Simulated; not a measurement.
# Charge state −1 of In_Zn in ZnO (P6_3mc), part 2 of 2

How does the lattice of ZnO (P6_3mc) respond to In_Zn at charge −1, and which states lie at the filling edge? The model is a cell of 72 host atoms with 1 Zn taken out and 1 In put in.

Plane-wave PAW DFT, r2SCAN; relaxation and single points of a defect supercell at fixed charge in a uniform background.

So far: The starting structure; Relaxation, r2SCAN.

**3. Single point on the relaxed structure**

Level of this step: plane-wave PAW DFT, r2SCAN; single point of a charged defect supercell on the structure relaxed with r2SCAN; PAW set soft_1.

Defect states can disperse in a cell of this size, so the energy is taken again at a 2×2×2 shifted mesh, on the relaxed structure. This run also reports how far each state near the gap is spread, and the spin density at the nuclei.

The sampling is now a 2×2×2 shifted mesh.

File qm1_M2.point/input.yaml:

```yaml
crystal:
  checkpoint: "../qm1_M2.relax.run"
  host: checkpoint
total_charge: -1
basis:
  ecutwfc: 500
  xc_grid: 2
hamiltonian:
  xc: r2scan
  pseudopotentials: { kind: paw, paw: { folder: soft_1 } }
kpoints:
  mp_grid: { grid: [2, 2, 2], shift: [0.5, 0.5, 0.5] }
magnetization:
  spin_polarized: true
  initial_magnetization: 2
  spin_locking: { lock_magnetization: hard }
scf:
  occupations: { method: fermi_dirac, width: 0.01 }
  max_iter: 80
output:
  forces: true
  eigenvalues: true
  charged_corrections:
    epsilon: [5.3, 5.3, 5.34]
    static_epsilon: [10.07, 10.07, 10.93]
    defect_position: [0.444444, 0.555556, 0.500209]
  eigenstates: { localisation: true }
  populations: true
  efg: {}
  band_densities: [{ bands: [v1, v1] }, { bands: [c1, c1] }]
  write_density: true
  write_potential: true
  volumetric_format: npy
checkpoint:
  read: "../qm1_M2.relax.run"
  write: "../qm1_M2.point.run"
  compress: false
  write_wavefunctions: false
  write_every: 100000
```

On the command line:

```sh
> dft run input.yaml --threads 4 --pin off --max-ram 15073MiB --backend cpu --events-out ev --progress --plain --runs-dir out
```

Numbers of over 12 decimals in the logs are rounded to 6 here.

The program printed:

```text
[...]
crystal.checkpoint: the structure is that of <dir>, a `relax` run, at its step 6: its result, under r2scan at a charge of -1 e; 72 atoms read, 0 with a starting moment; crystal.structure_sha256 for this input is
In: output.efg is read without spin–orbit coupling, which moves field gradients at and beside such atoms by some per cent and up to a factor of two; PAW files take it under magnetization.noncollinear and magnetization.spin_orbit
[...]
Crystal: 72 atoms, lattice volume = 850.248 Å³
Basis set: ecut = 500 eV, 21561 PW (Γ), exchange–correlation on 144×144×160 points (8 copies of the dense FFT grid, shifted against one another)
Bands: 398, of which v1, the nominal top of the filled ones, is band 325 counted from 1 (324 counted from 0)
Symmetry: 1 space group operations
[...]
k-points: 4 of 8 (time reversal used)
[...]
Stability of the state it starts from, as read at its close in the collinear treatment: not read, because the mixer in use, unlike msr1, does not test its closes by its own steps (another_mixer); its run was given moments
Starting moments: Σ|m| = 2 μB on 72 of 72 sites; this step starts from the density that it was given
[...]
SCF iter  12: F=-142492.503790 eV  HF=-142492.503790 eV  |F-HF|=2.27e-9  |Δ(HF+E_count)|=   1.06e-8  Δρ=7.46e-7 (↑7.46e-7 ↓7.28e-7)  dr2=1.18e-8  dr2_τ=8.29e-11  dr2_m=9.05e-11  M=2.000 μB ∫|m|=2.084 μB  ethr=4.74e-12  ⟨swp⟩=6.5  Hψ=15896  notcnv=0
SCF 1 converged in 12 iterations: F = -142492.503790 eV  dr2 = 1.18e-8
[...]
this state was not tested for a lower state beside it, because the mixer in use, unlike msr1, does not test its closes by its own steps (another_mixer; see scf.mixing.algorithm and scf.lower_state_search)
SCF converged after 12 iterations
Magnetization: 2.0000 μB (326.0000 up, 324.0000 down)
Absolute magnetization: 2.0949 μB (∫|ρ↑−ρ↓|, with the PAW one-centre terms)
[...]
Per-site moments (μB) at R_I (Å): [(0.00282121, 0.810879), (0.00324097, 0.809880), (0.020339, 0.809098), [... 69 left out ...]
Free energy (F): -142492.503790 eV
[...]
Internal energy: -142492.503790 eV  (E = F + TS)
E sigma→0 (E₀):  -142492.503790 eV
Fermi energy:    9.542316 (↑ 10.316439, ↓ 8.011370) eV
[...]
--- Forces (eV/Å), atoms counted from 1 ---
  atom   1  Zn     0.02622102    -0.00897968    -0.04309435
  atom   2  Zn     0.03081690     0.02123452    -0.01729520
  [... 6 atoms left out ...]
  atom   9  Zn    -0.01547364     0.05148823    -0.05652932
  [... 1 atom left out ...]
  atom  11  O      0.02865858    -0.02735225     0.01235421
  [... 23 atoms left out ...]
  atom  35  O     -0.04469885     0.00854405     0.04320472
  atom  36  O     -0.00165546    -0.01994868     0.05114062
  [... 1 atom left out ...]
  atom  38  In    -0.01139737     0.00161589    -0.00677790
  [... 1 atom left out ...]
  atom  40  O      0.03368650     0.01970508    -0.07835891
  [... 2 atoms left out ...]
  atom  43  O      0.02381502    -0.00761965     0.06272544
  [... 2 atoms left out ...]
  atom  46  Zn    -0.00839758     0.00285202    -0.00036226
  [... 15 atoms left out ...]
  atom  62  Zn     0.02903888    -0.02922908    -0.00093399
  [... 7 atoms left out ...]
  atom  70  Zn    -0.00248084    -0.00564394    -0.03051099
  [... 2 atoms left out ...]
  max |Σ_I F_I| component: 8.77e-3 eV/Å
--- PAW observables at the nuclei: V_zz in 10²¹ V/m², potentials from the cell's mean, atoms counted from 1 ---
  [... 16 lines on atoms farther from the defect left out ...]
  atom   9  Zn V_zz =    +1.808159   η = 0.6223   by run symmetry: allowed
            electrostatic potential = -3945.999940 V   contact ρ = 169866.729279 e/Å³   contact ρ_s (e/Å³): all electrons +0.987924, valence +0.989937
  [... 2 lines on atoms farther from the defect left out ...]
  atom  11  O  V_zz =    -0.479683   η = 0.9777   by run symmetry: allowed
[...]
atom  35  O  V_zz =    +0.297228   η = 0.4452   by run symmetry: allowed
[...]
atom  36  O  V_zz =    -0.666388   η = 0.3642   by run symmetry: allowed
[...]
atom  38  In V_zz =    +0.796043   η = 0.1813   by run symmetry: allowed
[...]
atom  40  O  V_zz =    -0.181227   η = 0.5592   by run symmetry: allowed
[...]
atom  43  O  V_zz =    +0.442137   η = 0.9366   by run symmetry: allowed
[...]
atom  46  Zn V_zz =    -1.041818   η = 0.6610   by run symmetry: allowed
[...]
atom  62  Zn V_zz =    -1.007871   η = 0.9062   by run symmetry: allowed
[...]
atom  70  Zn V_zz =    -1.013109   η = 0.8616   by run symmetry: allowed
[...]
F Makov-Payne    = n/a  (the rows are of the electrons' constant alone; dft place-levels tells what screens the charge)
[...]
--- Band table (eV; the first three rows and the last of 8) ---
[...]
[... further k-points left out ...]
--- Löwdin populations: 72 sites ---
  site symbol       q [e]    m [muB]
     0     Zn     10.5411     0.0237
     1     Zn     10.5460     0.0280
  [... 6 atoms left out ...]
     8     Zn     10.5343     0.0252
  [... 1 atom left out ...]
    10      O      7.1533     0.0587
  [... 23 atoms left out ...]
    34      O      7.1537     0.0669
    35      O      7.3096     0.0237
  [... 1 atom left out ...]
    37     In     12.2945     0.2961
  [... 1 atom left out ...]
    39      O      7.1578     0.0750
  [... 2 atoms left out ...]
    42      O      7.1528     0.0607
  [... 2 atoms left out ...]
    45     Zn     10.5301     0.0217
  [... 15 atoms left out ...]
    61     Zn     10.5308     0.0237
  [... 7 atoms left out ...]
    69     Zn     10.5431     0.0342
  [... 2 atoms left out ...]
  spilling = 0.009091 (of n_electrons = 650.000000)
--- Band densities, each state counted as filled ---
  window                                       electrons  max residual (eV)  cut levels
  bands: [v1, v1]                    1.000000 + 1.000000             2.0e-4           0
  bands: [c1, c1]                    1.000000 + 1.000000             2.1e-4           0
```

Elapsed: 7.6 min, on 4 threads of Arm Neoverse V2, shared host; peak memory 8.3 GiB.

Under r2SCAN at a 2×2×2 shifted mesh the largest force component on this structure is 0.08 eV/Å.

From eigenstates.tsv, first k-point; energies on the run's zero. The participation number counts the atoms that a state is spread over, of 72; bands count from 0.

```csv
spin,band,energy (eV),occupation,participation,largest share on,share
down,318,6.632,1.00,57.5,O48,0.03
down,319,6.678,1.00,46.8,O63,0.04
down,320,6.688,1.00,55.1,O39,0.04
down,321,6.696,1.00,56.3,O47,0.04
down,322,6.830,1.00,59.8,O56,0.02
down,323,6.907,1.00,57.5,O23,0.03
down,324,9.549,0.00,51.4,In38,0.07
down,325,10.277,0.00,39.8,In38,0.09
down,326,10.598,0.00,59.7,O19,0.02
down,327,10.799,0.00,64.3,Zn34,0.03
down,328,11.317,0.00,52.6,In38,0.04
up,320,6.657,1.00,56.6,O39,0.04
up,321,6.663,1.00,55.6,O28,0.03
up,322,6.795,1.00,59.2,O56,0.03
up,323,6.875,1.00,56.5,O23,0.03
up,324,9.358,1.00,32.7,In38,0.11
up,325,10.085,1.00,42.6,In38,0.09
up,326,10.536,0.00,60.0,O19,0.02
up,327,10.715,0.00,62.5,Zn34,0.03
up,328,11.204,0.00,53.0,In38,0.04
up,329,11.467,0.00,58.3,O63,0.03
up,330,11.871,0.00,41.2,In38,0.09
```

Under r2SCAN at the first k-point of a 2×2×2 shifted mesh, the highest filled state is spin up, spread over 43 of 72 atoms, and the lowest empty one, 0.54 eV below it, is spin down, spread over 51 of 72 atoms.

Valence electrons by atom (Löwdin), nearest atoms first, with the excess over far atoms of the same element, which can also hold differences between inequivalent host sites (the log counts sites from 0):

```csv
atom,distance from the centre (Å),electrons,excess
In38,0.04,12.295,-
O11,2.09,7.153,-0.172
O43,2.10,7.153,-0.172
O35,2.12,7.154,-0.171
O40,2.18,7.158,-0.167
O36,3.23,7.310,-0.015
Zn70,3.26,10.543,0.003
Zn46,3.27,10.530,-0.010
```

The largest moments in the atoms' spheres: O40 0.08, O35 0.07, O43 0.06, O11 0.06, In38 0.05, O36 0.03 μB.

Isotropic hyperfine couplings from the contact spin densities (Fermi contact term with core polarisation, no dipolar part), the largest:

```csv
atom,isotope,distance from the centre (Å),contact spin density (e/Å³),A (MHz)
In38,115In,0.04,33.3,2429.8
O40,17O,2.18,1.89,-84.8
O43,17O,2.10,1.68,-75.3
O11,17O,2.09,1.66,-74.8
O35,17O,2.12,1.65,-74.1
O72,17O,3.79,0.817,-36.7
O55,17O,6.74,0.806,-36.2
O8,17O,3.79,0.791,-35.5
O71,17O,5.91,0.718,-32.2
O7,17O,5.91,0.714,-32.1
```

Spin density in the ac plane at fractional y = 0.556, through the centre, with atoms of Zn and O and In within 0.45 Å of it.

Values in units of 1e-2 e/Å³, 13 rows by 16 columns, each cell a mean:
```
 0.1  0.1  0.1  0.1  0.0  0.0  0.1  0.1  0.1  0.0  0.0  0.1  0.1  0.1  0.1  0.0
 0.1  0.2  0.2  0.1  0.1  0.1  0.2  0.3  0.2  0.1  0.1  0.1  0.2  0.2  0.1  0.1
 0.1  0.1  0.0  0.1  0.3  0.3  0.7  1.0  0.4  0.3  0.2  0.1  0.1  0.1  0.2  0.2
 0.2  1.9  1.7  0.1  0.2  0.1  3.5  9.6  0.6  0.2  0.1  0.5  2.5  0.9  0.1  0.2
 0.1  0.8  1.4  0.1  0.3  0.2  2.5  6.7  0.5  0.4  0.2  0.4  1.8  0.3  0.1  0.1
 0.1  0.0  0.1  0.3  0.7  1.9  1.4  0.2  2.3  1.6  0.6  0.2  0.0  0.1  0.1  0.1
 0.0 -0.1  0.0  0.2  0.1  1.1 -0.2 -2.3  1.2  0.7  0.1  0.2 -0.1 -0.1  0.0  0.0
 0.0  0.2  0.2  0.1 -0.1  0.2  1.7  2.3  1.1  0.0 -0.1  0.2  0.2  0.1  0.0  0.0
 0.1  0.1  0.1  0.2  0.2  0.2  0.5  0.6  0.4  0.2  0.2  0.1  0.1  0.1  0.1  0.1
 0.1  0.3  0.3  0.1  0.3  0.1  0.5  1.2  0.1  0.2  0.2  0.1  0.5  0.1  0.1  0.2
 0.1  2.0  1.5  0.0  0.1  0.0  1.4  3.6  0.3  0.1  0.1  0.3  2.6  0.9  0.1  0.1
 0.1  0.2  0.1  0.1  0.1  0.1  0.2  0.4  0.1  0.1  0.1  0.1  0.2  0.1  0.1  0.1
 0.2  0.0  0.0  0.1  0.1  0.1  0.1  0.1  0.1  0.1  0.1  0.1 -0.1  0.1  0.2  0.1
```
Columns run along a (9.7 Å), rows up along c (10.4 Å). Atoms in or near the plane, at fractional coordinates: Zn at (0.11, 0.00), O at (0.11, 0.19), Zn at (0.11, 0.50), O at (0.11, 0.69), Zn at (0.44, 0.00), O at (0.44, 0.19), In at (0.45, 0.50), O at (0.44, 0.71), Zn at (0.78, 0.00), O at (0.78, 0.19), Zn at (0.78, 0.50), O at (0.78, 0.69).

Electrostatic potential energy in the ac plane at fractional y = 0.556, through the centre, with atoms of Zn and O and In within 0.45 Å of it. With pseudopotentials it is smooth inside the atoms' cores, unlike the true potential.

Ten even steps from '_' (-48 eV) to '@' (11 eV), each cell a mean:
```
%%==____::##@@@@@@%%==____::**@@@@@@%%==____..**@@@@@@
@@%%++++##@@@@@@@@@@%%++++**%%@@@@@@@@%%**++**%%@@@@@@
@@@@@@@@@@@@@@@@@@@@@@@@@@@@@@@@@@@@@@@@@@@@@@@@@@@@@@
@@@@@@@@@@@@@@@@@@@@@@@@@@@@@@@@@@@@@@@@@@@@@@@@@@@@@@
@@@@@@@@@@@@@@@@@@@@@@@@@@@@@@@@@@@@@@@@@@@@@@@@@@@@@@
@@@@%%%%@@@@%%%%%%@@@@**++##@@@@%%%%@@@@%%%%@@@@%%%%%%
@@##--::++@@@@%%@@@@**::..==%%@@%%@@@@##--::++%%@@%%%%
@@**::::==@@@@@@@@@@##----++@@@@@@@@@@##--..==%%@@@@@@
@@@@**++##@@@@@@@@@@@@%%##%%@@@@@@@@@@@@**++##@@@@@@@@
@@@@%%%%%%@@@@@@@@@@%%##**##%%@@@@@@@@@@%%##%%@@@@@@@@
%%++::::==%%@@@@@@%%++----==**%%@@@@@@**--..--##@@@@@@
%%::____..**@@@@@@##==------++%%@@@@%%==______++@@@@@@
%%==____::##@@@@@@##==------++%%@@@@%%++..__..**@@@@@@
@@%%++++##@@@@@@@@@@##++++**%%@@@@@@@@%%**++**%%@@@@@@
@@@@@@@@@@@@@@@@@@@@@@%%%%@@@@@@@@@@@@@@@@@@@@@@@@@@@@
@@@@@@@@@@@@@@@@@@@@@@@@@@@@@@@@@@@@@@@@@@@@@@@@@@@@@@
@@@@@@@@@@@@@@@@@@@@@@@@@@@@@@@@@@@@@@@@@@@@@@@@@@@@@@
@@@@%%%%@@@@@@%%%%@@@@%%%%@@@@@@%%%%@@@@%%%%@@@@%%%%%%
@@##----++@@@@%%%%@@##----++%%@@%%%%@@##==--++%%@@%%%%
@@**::..==@@@@@@@@@@##::..==%%@@@@@@@@##--..==%%@@@@@@
@@@@**++##@@@@@@@@@@@@**++##@@@@@@@@@@@@**++##@@@@@@@@
@@@@%%##%%@@@@@@@@@@@@%%%%%%@@@@@@@@@@@@%%##%%@@@@@@@@
@@**::::==%%@@@@@@@@**--::==%%@@@@@@@@**--::==##@@@@@@
%%--____..**@@@@@@%%--____..++@@@@@@%%--______++@@@@@@
```
Columns run along a (9.7 Å; values clipped at the 3rd and 97th percentile), rows up along c (10.4 Å). Atoms in or near the plane, at fractional coordinates: Zn at (0.11, 0.00), O at (0.11, 0.19), Zn at (0.11, 0.50), O at (0.11, 0.69), Zn at (0.44, 0.00), O at (0.44, 0.19), In at (0.45, 0.50), O at (0.44, 0.71), Zn at (0.78, 0.00), O at (0.78, 0.19), Zn at (0.78, 0.50), O at (0.78, 0.69).

Valence density in the ac plane at fractional y = 0.556, through the centre, with atoms of Zn and O and In within 0.45 Å of it. It is the smooth field of the valence electrons, not physical close to the nuclei.

Ten steps, logarithmic in the rise over the least value, from '0' (0 e/Å³) to '9' (30 e/Å³), each cell a mean:
```
137852111137852111137852111
112221111112321111112321111
000000000000000000000000000
000000000000000000000000000
000000000001110000000000000
113321111124431111112321111
135642111136652111135642111
146652000135642000136652100
024431000013321000024431000
012210000012221000012210000
025531000135652000024641000
149962000147763100148972100
137851111146653111136852111
112321111113431111112321111
000000000000000000000000000
000000000000000000000000000
000000000000000000000000000
112321111112321111112321111
135642111135642111135642111
146652100136652100136652100
024431000024431000024431000
012210000012210000012210000
025531000024531000024531000
148962100148962100148962100
```
Columns run along a (9.7 Å), rows up along c (10.4 Å). Atoms in or near the plane, at fractional coordinates: Zn at (0.11, 0.00), O at (0.11, 0.19), Zn at (0.11, 0.50), O at (0.11, 0.69), Zn at (0.44, 0.00), O at (0.44, 0.19), In at (0.45, 0.50), O at (0.44, 0.71), Zn at (0.78, 0.00), O at (0.78, 0.19), Zn at (0.78, 0.50), O at (0.78, 0.69).

From the caveats of place-levels on the r2SCAN run of this state at a 2×2×2 shifted mesh, each cut to its opening words:

- charge −1 (2 μB): it parts from the run at its places by a charge that spreads by about 2.7 Å along one vector (1.5 Å or more is wide), by its potential at epsilon [5.3, 5.3, [...]
- charge −1 (2 μB): its alignment with the host at atomic sites is doubtful: the mean over the far sites moves by -0.0580 eV from their farther parts to their nearer, more than [...]
- charge −1 (2 μB): its displacements don't fall off away from the defect: farther atoms stand 0.018 Å off the host's places
- charge −1 (2 μB): its moments are held at its close (magnetization.spin_locking), by a field of 0.551 eV a Bohr magneton, and its energy and levels are of the state that this [...]
- charge −1 (2 μB): flagged: stability check not made

**4. What came out**

| Item | Value |
| --- | --- |
| charge | −1 |
| total moment | 2.00 μB, locked in the input |
| energy over the lowest state of this charge, uncorrected | 0.93 eV |
| energy gained in the first finished relaxation of this state as set up | 1.61 eV, from the randomly displaced start |
| largest displacement from the ideal sites | 0.20 Å |
| neighbours of In38 | O 2.12, O 2.12, O 2.12, O 2.14, Zn 3.24, Zn 3.25, Zn 3.26, Zn 3.26, Zn 3.26, O 3.26, Zn 3.27, Zn 3.27, Zn 3.28, Zn 3.29 Å |
| move of In38 off its site | 0.04 Å |
| highest filled state at the first k-point | spin up, spread over 43 of 72 atoms |
| lowest empty state at the first k-point | 0.54 eV below it, spin down, spread over 51 of 72 atoms |

**Reading.** At charge −1 the cell relaxes by 1.61 eV from its start (a figure that depends in part on that start) in its first finished relaxation; after the last one (r2SCAN) atoms stand up to 0.20 Å from the ideal sites; at the first k-point the highest filled state is spread over 43 of 72 atoms and the lowest empty one lies 0.54 eV below it. place-levels (r2SCAN) holds charge −1 at 0 μB (lowest) and 2 μB (0.95 eV over the lowest), and puts (0/−1) at 1.29 eV (with band filling) above the valence top, with a gap of 1.23 eV. Another run of this charge, with another spin or start, lies 0.93 eV lower under r2SCAN at a 2×2×2 shifted mesh, so this is not the ground state. The energy fell by 1.606 eV from the randomly displaced start; against the sites as typed, O40 ends farthest off, by 0.20 Å, once the mean shift is taken out. Under r2SCAN the spin or a carrier reads as spread out; as far as it is, those hyperfine couplings shrink as the cell grows and aren't those of a centre alone. What this leaves open: r2SCAN makes the gap too small and tends to spread out bound carriers; spin–orbit coupling, which can matter with heavy atoms, is left out.

[Logs are printed without paths, hosts, clocks, repeated set-up lines and the standing remarks that a program may print on its own settings, such as how far it seeks lower states.]

[Hosts, paths, dates, database ids (printed as entryN), source tags and the programs' standing remarks are cut or masked in the printed files.]

[A defect's name tells the site on which it was built; relaxed atoms can leave that site.]

[For some hosts the program warned that the k-mesh of the response run may be too coarse for force constants and the static dielectric constant; such warnings are not shown here.]
